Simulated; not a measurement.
# H_S (−1) in a 54-atom cell of MgS (Fm-3m)

Wanted: the geometry of H_S at charge −1 in MgS (Fm-3m), and the states that it brings. We take a cell of 54 host atoms with 1 S taken out and 1 H put in.

Calculated with an electronic-structure code; plane-wave PAW DFT, PBEsol; relaxation and single points of a defect supercell at fixed charge in a uniform background.

## Step 1: Set-up

The cell holds 54 atoms: 27 Mg, 26 S and 1 H. Its edges and angles: a = 10.992 Å, b = 10.992 Å, c = 10.992 Å, α = 60.0°, β = 60.0°, γ = 60.0°. It derives from MgS (space group Fm-3m). Nearest the centre at fractional (0.500, 0.500, 0.500): H28 at 0.00 Å, Mg51 at 2.59 Å, Mg47 at 2.59 Å, Mg35 at 2.59 Å, Mg45 at 2.59 Å, Mg29 at 2.59 Å, Mg33 at 2.59 Å, S26 at 3.66 Å. The cell carries charge −1.

As a file:

```xyz
54
Lattice="0.0000 7.7729 7.7729 7.7729 0.0000 7.7729 7.7729 7.7729 0.0000" Properties=species:S:1:pos:R:3 pbc="T T T"
Mg    0.0000    0.0000    0.0000
S     2.5910    2.5910    2.5910
Mg    2.5910    2.5910    0.0000
S     5.1819    5.1819    2.5910
Mg    5.1819    5.1819    0.0000
S     7.7729    7.7729    2.5910
Mg    2.5910    0.0000    2.5910
S     5.1819    2.5910    5.1819
Mg    5.1819    2.5910    2.5910
S     7.7729    5.1819    5.1819
Mg    7.7729    5.1819    2.5910
S    10.3638    7.7729    5.1819
Mg    5.1819    0.0000    5.1819
S     7.7729    2.5910    7.7729
Mg    7.7729    2.5910    5.1819
S    10.3638    5.1819    7.7729
Mg   10.3638    5.1819    5.1819
S    12.9548    7.7729    7.7729
Mg    0.0000    2.5910    2.5910
S     2.5910    5.1819    5.1819
Mg    2.5910    5.1819    2.5910
S     5.1819    7.7729    5.1819
Mg    5.1819    7.7729    2.5910
S     7.7729   10.3638    5.1819
Mg    2.5910    2.5910    5.1819
S     5.1819    5.1819    7.7729
Mg    5.1819    5.1819    5.1819
H     7.7729    7.7729    7.7729
Mg    7.7729    7.7729    5.1819
S    10.3638   10.3638    7.7729
Mg    5.1819    2.5910    7.7729
S     7.7729    5.1819   10.3638
Mg    7.7729    5.1819    7.7729
S    10.3638    7.7729   10.3638
Mg   10.3638    7.7729    7.7729
S    12.9548   10.3638   10.3638
Mg    0.0000    5.1819    5.1819
S     2.5910    7.7729    7.7729
Mg    2.5910    7.7729    5.1819
S     5.1819   10.3638    7.7729
Mg    5.1819   10.3638    5.1819
S     7.7729   12.9548    7.7729
Mg    2.5910    5.1819    7.7729
S     5.1819    7.7729   10.3638
Mg    5.1819    7.7729    7.7729
S     7.7729   10.3638   10.3638
Mg    7.7729   10.3638    7.7729
S    10.3638   12.9548   10.3638
Mg    5.1819    5.1819   10.3638
S     7.7729    7.7729   12.9548
Mg    7.7729    7.7729   10.3638
S    10.3638   10.3638   12.9548
Mg   10.3638   10.3638   10.3638
S    12.9548   12.9548   12.9548
```

Known beforehand: the electronic dielectric constant, 5.53, and the static one, 14.81, from a response run on this crystal (DFPT, PBEsol) at that run's own cell.

The cell's shortest repeat is 11.0 Å.

## Step 2: Geometry, PBEsol

Each atom starts 0.05 Å or so off its site in a random direction: a symmetric start keeps its symmetry, and would miss off-centre moves and Jahn–Teller distortions. Forces are taken at one point at (¼, ¼, ¼). The cell holds 1 electron more than the neutral one, with a uniform background that keeps it neutral on the whole.

The input, qm1.relax/input.yaml:

```yaml
crystal:
  lattice:
    - [0.0, 2.59095128, 2.59095128]
    - [2.59095128, 0.0, 2.59095128]
    - [2.59095128, 2.59095128, 0.0]
  atoms:
    - { symbol: Mg, position: [0.0, 0.0, 0.0] }
    - { symbol: S, position: [0.5, 0.5, 0.5] }
  supercell: [3, 3, 3]
  defects: [{ substitution: { at: 27, symbol: H } }]
total_charge: -1
basis:
  ecutwfc: 420
  xc_grid: 2
hamiltonian:
  xc: pbesol
kpoints:
  mp_grid: { grid: [1, 1, 1], shift: [0.25, 0.25, 0.25] }
scf:
  occupations: { method: fixed }
  max_iter: 100
output:
  forces: true
  charged_corrections: { epsilon: 5.53, static_epsilon: 14.81 }
relax:
  f_tol: 0.02
  max_steps: 80
  random_displacement: { amplitude: 0.05, seed: 3833 }
checkpoint:
  write: "../qm1.relax.run"
  compress: false
  write_wavefunctions: true
  write_every: 100000
```

Command:

```sh
dft run input.yaml --threads 4 --pin off --max-ram 7536MiB --backend cpu --events-out ev --progress --plain --runs-dir out
```

Numbers of over 12 decimals in the logs are rounded to 6 here.

The program printed:

```text
[... repeated set-up lines and file paths are left out, and long positions are rounded to six places ...]
Engine: dft, aarch64-unknown-linux-gnu
Pseudopotentials: kind: paw
Pseudopotential: Mg, paw, valence charge 10, recommended cutoff 420 eV (normal), Mg.paw
Pseudopotential: S, paw, valence charge 6, recommended cutoff 420 eV (normal), S.paw
Pseudopotential: H, paw, valence charge 1, recommended cutoff 420 eV (normal), H.paw
Functional definition: PBEsol
  exchange = pbesol_x
  correlation = pbesol_c
Crystal: 54 atoms, lattice volume = 939.229 Å³
Basis set: ecut = 420 eV, 18197 PW (Γ), exchange–correlation on 150×150×150 points (8 copies of the dense FFT grid, shifted against one another)
Bands: 268, of which v1, the nominal top of the filled ones, is band 214 counted from 1 (213 counted from 0)
Symmetry: 1 space group operations
k-points: 1
Non-local potential: Mg, projectors of the file, l = 0: 3, l = 1: 2, l = 2: 1
Non-local potential: S, projectors of the file, l = 0: 2, l = 1: 2, l = 2: 2
Non-local potential: H, projectors of the file, l = 0: 2, l = 1: 1
PAW form: soft (Blöchl's): semilocal exchange-correlation on the pseudo side does not see the compensation charge
PAW frozen core: Mg, regenerated for the run's functional, and the local potential with it (the file was generated under x = pbe(κ = 0.804, μ = 0.219515), c = pbe(β = 0.066725))
PAW frozen core: S, regenerated for the run's functional, and the local potential with it (the file was generated under x = pbe(κ = 0.804, μ = 0.219515), c = pbe(β = 0.066725))
PAW one-centre angular grid: Mg, 110 points (default); XC on 64 Gauss nodes
PAW one-centre angular grid: S, 110 points (default); XC on 64 Gauss nodes
PAW one-centre angular grid: H, 110 points (default); XC on 64 Gauss nodes
Initial density: superposition of atomic densities (neutral atoms scaled as one to the charged cell's electrons: chi_scale 0, normalization atom), corrected by the library's trained network
Initial wavefunctions: pseudopotential atomic-orbital guess
Functional: x = pbesol(κ = 0.804, μ = 0.123457), c = pbesol(β = 0.046)
SCF iter   1: F=—  HF=-74711.058917 eV  |F-HF|=—  |Δ(HF+E_count)|=         —  Δρ=8.05e-3  dr2=8.93e-1  ethr=1.77e-3  ⟨swp⟩=6.0  Hψ=920  notcnv=0  defer=48
preconditioner: auto → Resta (q_TF=auto, 2.393 Å⁻¹)  ε∞=3.9  [insulator: Δε(μ)=0.314 eV  Ē_g=10.417 eV  n_scr=228 (ndim 8)  ℏωp=17.6 eV  f_vac=0.000  ε∞_Penn≈3.9]
SCF iter   2: F=—  HF=-74710.853155 eV  |F-HF|=—  |Δ(HF+E_count)|=   2.06e-1  Δρ=3.61e-3  dr2=1.24e-1  ethr=2.09e-4  ⟨swp⟩=4.0  Hψ=478  notcnv=0  defer=52
SCF iter   3: F=—  HF=-74710.823280 eV  |F-HF|=—  |Δ(HF+E_count)|=   2.99e-2  Δρ=1.09e-3  dr2=1.75e-2  ethr=2.89e-5  ⟨swp⟩=2.0  Hψ=304  notcnv=0  defer=52
SCF iter   4: F=—  HF=-74710.820834 eV  |F-HF|=—  |Δ(HF+E_count)|=   2.45e-3  Δρ=2.45e-4  dr2=9.74e-4  ethr=4.08e-6  ⟨swp⟩=2.0  Hψ=304  notcnv=0  defer=52
SCF iter   5: F=—  HF=-74710.820405 eV  |F-HF|=—  |Δ(HF+E_count)|=   4.28e-4  Δρ=6.90e-5  dr2=4.76e-5  ethr=2.27e-7  ⟨swp⟩=3.0  Hψ=461  notcnv=0  defer=52
SCF iter   6: F=-74710.820404 eV  HF=-74710.820405 eV  |F-HF|=2.93e-7  |Δ(HF+E_count)|=   7.01e-7  Δρ=1.22e-5  dr2=1.76e-6  ethr=2.34e-9  ⟨swp⟩=6.0  Hψ=797  notcnv=0
SCF 1 converged in 6 iterations: F = -74710.820404 eV  dr2 = 1.76e-6
  greatest PAW one-centre occupation: 1.000 electrons in one spin orbital (limit 2), on the Mg atom at site 0 (counted from 0), in its partial waves of l = 0
relax step   1: F+E_penalty+E_count = -74710.82040429 eV  Δ(F+E_penalty+E_count) = +0.000e0 eV  max|allowed force component| = 4.916e-1 eV/Å  Δτ_max = 0.0000 Å  (6 SCF iters, dr2 threshold 1.00e-5 eV, accepted)
[... the SCF cycles and remarks between the steps are left out from here to the last step ...]
relax step   2: F+E_penalty+E_count = -74711.22526704 eV  Δ(F+E_penalty+E_count) = -4.049e-1 eV  max|allowed force component| = 2.257e-1 eV/Å  Δτ_max = 0.1223 Å  (6 SCF iters, dr2 threshold 1.51e-5 eV, accepted)
relax step   3: F+E_penalty+E_count = -74711.41600470 eV  Δ(F+E_penalty+E_count) = -1.907e-1 eV  max|allowed force component| = 4.190e-1 eV/Å  Δτ_max = 0.1950 Å  (6 SCF iters, dr2 threshold 3.18e-6 eV, accepted)
relax step   4: F+E_penalty+E_count = -74711.65062418 eV  Δ(F+E_penalty+E_count) = -2.346e-1 eV  max|allowed force component| = 5.748e-1 eV/Å  Δτ_max = 0.1961 Å  (5 SCF iters, dr2 threshold 3.70e-5 eV, accepted)
relax step   5: F+E_penalty+E_count = -74711.91415442 eV  Δ(F+E_penalty+E_count) = -2.635e-1 eV  max|allowed force component| = 5.754e-1 eV/Å  Δτ_max = 0.1950 Å  (4 SCF iters, dr2 threshold 1.00e-4 eV, accepted)
relax step   6: F+E_penalty+E_count = -74712.16286083 eV  Δ(F+E_penalty+E_count) = -2.487e-1 eV  max|allowed force component| = 4.495e-1 eV/Å  Δτ_max = 0.1951 Å  (4 SCF iters, dr2 threshold 1.00e-4 eV, accepted)
relax step   7: F+E_penalty+E_count = -74712.30934422 eV  Δ(F+E_penalty+E_count) = -1.465e-1 eV  max|allowed force component| = 2.132e-1 eV/Å  Δτ_max = 0.1950 Å  (4 SCF iters, dr2 threshold 1.00e-4 eV, accepted)
relax step   8: F+E_penalty+E_count = -74712.36169686 eV  Δ(F+E_penalty+E_count) = -5.235e-2 eV  max|allowed force component| = 5.349e-2 eV/Å  Δτ_max = 0.1948 Å  (5 SCF iters, dr2 threshold 1.02e-5 eV, accepted)
relax step   9: F+E_penalty+E_count = -74712.36289481 eV  Δ(F+E_penalty+E_count) = -1.198e-3 eV  max|allowed force component| = 6.947e-2 eV/Å  Δτ_max = 0.0491 Å  (6 SCF iters, accepted)
relax step  10: F+E_penalty+E_count = -74712.36682998 eV  Δ(F+E_penalty+E_count) = -3.935e-3 eV  max|allowed force component| = 8.195e-2 eV/Å  Δτ_max = 0.0581 Å  (6 SCF iters, accepted)
relax step  11: F+E_penalty+E_count = -74712.37094344 eV  Δ(F+E_penalty+E_count) = -4.113e-3 eV  max|allowed force component| = 1.870e-2 eV/Å  Δτ_max = 0.0281 Å  (4 SCF iters, dr2 threshold 6.72e-6 eV, accepted)
iter 1 solved again at ethr=2.84e-10 eV; its pass at ethr=3.10e-3 eV (dr2=1.21e-6 eV) is discarded
SCF iter   1: F=—  HF=-74712.370837 eV  |F-HF|=—  |Δ(HF+E_count)|=         —  Δρ=1.02e-5  dr2=1.21e-6  ethr=2.84e-10  ⟨swp⟩=1.0  Hψ=651  notcnv=0  defer=51
SCF iter   2: F=—  HF=-74712.370944 eV  |F-HF|=—  |Δ(HF+E_count)|=   1.06e-4  Δρ=6.18e-6  dr2=4.92e-7  ethr=2.83e-10  ⟨swp⟩=2.0  Hψ=300  notcnv=0  defer=51
SCF iter   3: F=-74712.370944 eV  HF=-74712.370944 eV  |F-HF|=5.69e-9  |Δ(HF+E_count)|=   2.45e-8  Δρ=1.07e-6  dr2=1.61e-8  ethr=2.34e-11  ⟨swp⟩=2.0  Hψ=856  notcnv=0
SCF 12 converged in 3 iterations: F = -74712.370944 eV  dr2 = 1.61e-8
relax step  12: F+E_penalty+E_count = -74712.37094365 eV  Δ(F+E_penalty+E_count) = -2.020e-7 eV  max|allowed force component| = 1.863e-2 eV/Å  Δτ_max = 0.0000 Å  (3 SCF iters, accepted)
NSCF: frozen V_eff on 1 k-points
the band table was solved once a step of the walk had ended and its energy, with any forces and stress, was formed, with the checks that follow a solve (1139 applications of the Hamiltonian). They found nothing against the state; [...]
SCF converged after 3 iterations
Free energy (F): -74712.370944 eV
Harris-Foulkes:  -74712.370944 eV  (|F-HF|=5.69e-9)
Internal energy: -74712.370944 eV  (E = F + TS)
E sigma→0 (E₀):  -74712.370944 eV
Fermi energy:    8.461217 eV
--- Per-component energies (eV) ---
  E_band       = -8945.276775
  E_kinetic    = 4924.212049
  E_local      = -44997.402528  (includes V_loc(G=0)·N_el)
  E_nonlocal   = 3329.191394
  E_hartree    = 16010.759353
  E_xc         = -3334.636281
  E_vxc        = -3356.587865  (∫ρ·V_xc dr)
  E_paw        = -22790.101033  (= ΣΔE_a)
  E_vpaw       = -866.205683  (= ΣTr[D̂ρ^β])
  E_aug_tail   = -0.001291  (compensation charges beyond the density's cutoff)
  E_ewald      = -27857.592570
  E_core_change = 3.199963  (= ΣΔE_core)
  E_smearing   = -0.000000  (= −TS)
  E_closure    = 0.000000  (closes the sum)
  E_deformation_potential = -13.449418  (in the stress; not in F)
  Σ components = -74712.370944   (vs F -74712.370944, Δ=0.00e0)
--- Forces (eV/Å), atoms counted from 1 ---
  atom   1  Mg     0.00211283    -0.00180113     0.00342345
  atom   2  S      0.00164091     0.00325081     0.00117055
  [... 25 atoms left out ...]
  atom  28  H     -0.00757939     0.01201592    -0.01457324
  atom  29  Mg    -0.01276558    -0.00743897     0.00748375
  [... 3 atoms left out ...]
  atom  33  Mg    -0.00218741     0.00882464    -0.00550094
  [... 1 atom left out ...]
  atom  35  Mg    -0.00405893    -0.00241062     0.00645582
  [... 4 atoms left out ...]
  atom  40  S     -0.00153467    -0.00031794     0.00109949
  [... 3 atoms left out ...]
  atom  44  S      0.00142462    -0.00041399     0.00172585
  atom  45  Mg     0.00719688    -0.00310836    -0.01134246
  atom  46  S     -0.00129723     0.00781209     0.00628502
  atom  47  Mg     0.00181587    -0.01863452     0.00483195
  [... 3 atoms left out ...]
  atom  51  Mg     0.00504799     0.00035289     0.00201641
  [... 3 atoms left out ...]
  max |Σ_I F_I| component: 9.03e-6 eV/Å
--- Charged-cell corrections in eV (Makov–Payne, q = -1.000 e, ε = 14.810) ---
  F (periodic)     = -74712.370944  (uncorrected; the corrections below are reported, never added to it)
  E_corr1          = +0.143378  (monopole, q²α_M/2εL)
  F Makov-Payne    = -74712.227566  (F + E_corr1; no measured alignment; for a localised charge, not one spread in a band: unchecked)
  no potential alignment in this run, which stands beside a crystal: run the host's input off dft write-host-input, and read the two finished runs by dft place-levels (neither reads a slab, a wire or a sheet, whose cell leaves a vacuum)
--- Band table (eV) ---
  k-point 0: bands = ["-68.1798", "-68.1501", "-68.1500", "-68.1495", [... 260 left out ...] "13.6599", "13.6737", "13.7666", "13.7671"]
--- Relaxed structure (12 steps of the walk, 12 accepted, 0 SCFs on fresh bases) ---
  F+E_penalty+E_count = -74712.37094365 eV   max|allowed force component| = 1.863e-2 eV/Å
  atoms:
    - { symbol: Mg, position: [-0.000284, -0.000996, 0.000449] }
    - { symbol: S, position: [0.165911, 0.165293, 0.166559] }
    [... 25 atoms left out ...]
    - { symbol: H, position: [0.550414, 0.550592, 0.551125] }
    - { symbol: Mg, position: [0.344877, 0.344278, 0.644811] }
    [... 3 atoms left out ...]
    - { symbol: Mg, position: [0.344908, 0.643287, 0.345510] }
    [... 1 atom left out ...]
    - { symbol: Mg, position: [0.351973, 0.655924, 0.657235] }
    [... 4 atoms left out ...]
    - { symbol: S, position: [0.827676, 0.169846, 0.500855] }
    [... 3 atoms left out ...]
    - { symbol: S, position: [0.827657, 0.499456, 0.171218] }
    - { symbol: Mg, position: [0.644007, 0.344361, 0.345564] }
    - { symbol: S, position: [0.840723, 0.498428, 0.499701] }
    - { symbol: Mg, position: [0.656606, 0.351249, 0.657336] }
    [... 3 atoms left out ...]
    - { symbol: Mg, position: [0.656301, 0.655763, 0.352786] }
    [... 3 atoms left out ...]
```

It took 81 s on 4 threads of Arm Neoverse V2, shared host; peak memory 1.6 GiB.

Relaxation path:

```csv
step,energy less that of the first step (eV),largest force component (eV/Å)
1,0.0000,0.4916
2,-0.4049,0.2257
3,-0.5956,0.4190
4,-0.8302,0.5748
5,-1.0938,0.5754
6,-1.3425,0.4495
7,-1.4889,0.2132
8,-1.5413,0.0535
9,-1.5425,0.0695
10,-1.5464,0.0820
11,-1.5505,0.0187
12,-1.5505,0.0186
```

The atoms that moved most (Å, from the sites as typed, ahead of the random displacement, the mean shift of all atoms taken out):

```
atom      dx      dy      dz  length
 H28   0.787   0.781   0.787   1.359
Mg33  -0.091   0.176  -0.090   0.218
Mg45   0.177  -0.090  -0.089   0.218
Mg29  -0.088  -0.089   0.176   0.216
Mg51   0.063   0.062  -0.164   0.186
Mg35  -0.160   0.063   0.063   0.183
Mg47   0.063  -0.159   0.063   0.182
 S26  -0.078  -0.078  -0.044   0.119
```

The largest force component ends at 0.0186 eV/Å, within the tolerance of 0.02 eV/Å. The energy fell by 1.55 eV, counted from the randomly displaced start.

Neighbours of H28 at the end:

| atom | distance (Å) |
| --- | --- |
| Mg51 | 1.932 |
| Mg35 | 1.934 |
| Mg47 | 1.943 |
| S34 | 2.741 |
| S30 | 2.743 |
| S46 | 2.743 |
| Mg53 | 3.100 |
| Mg33 | 3.428 |
| Mg45 | 3.431 |
| Mg29 | 3.431 |

(Part 1 of 2 ends here.)

[Logs are printed without paths, hosts, clocks, repeated set-up lines and the standing remarks that a program may print on its own settings, such as how far it seeks lower states.]

[Hosts, paths, dates, database ids (printed as entryN), source tags and the programs' standing remarks are cut or masked in the printed files.]

[A defect's name tells the site on which it was built; relaxed atoms can leave that site.]

[For some hosts the program warned that the k-mesh of the response run may be too coarse for force constants and the static dielectric constant; such warnings are not shown here.]
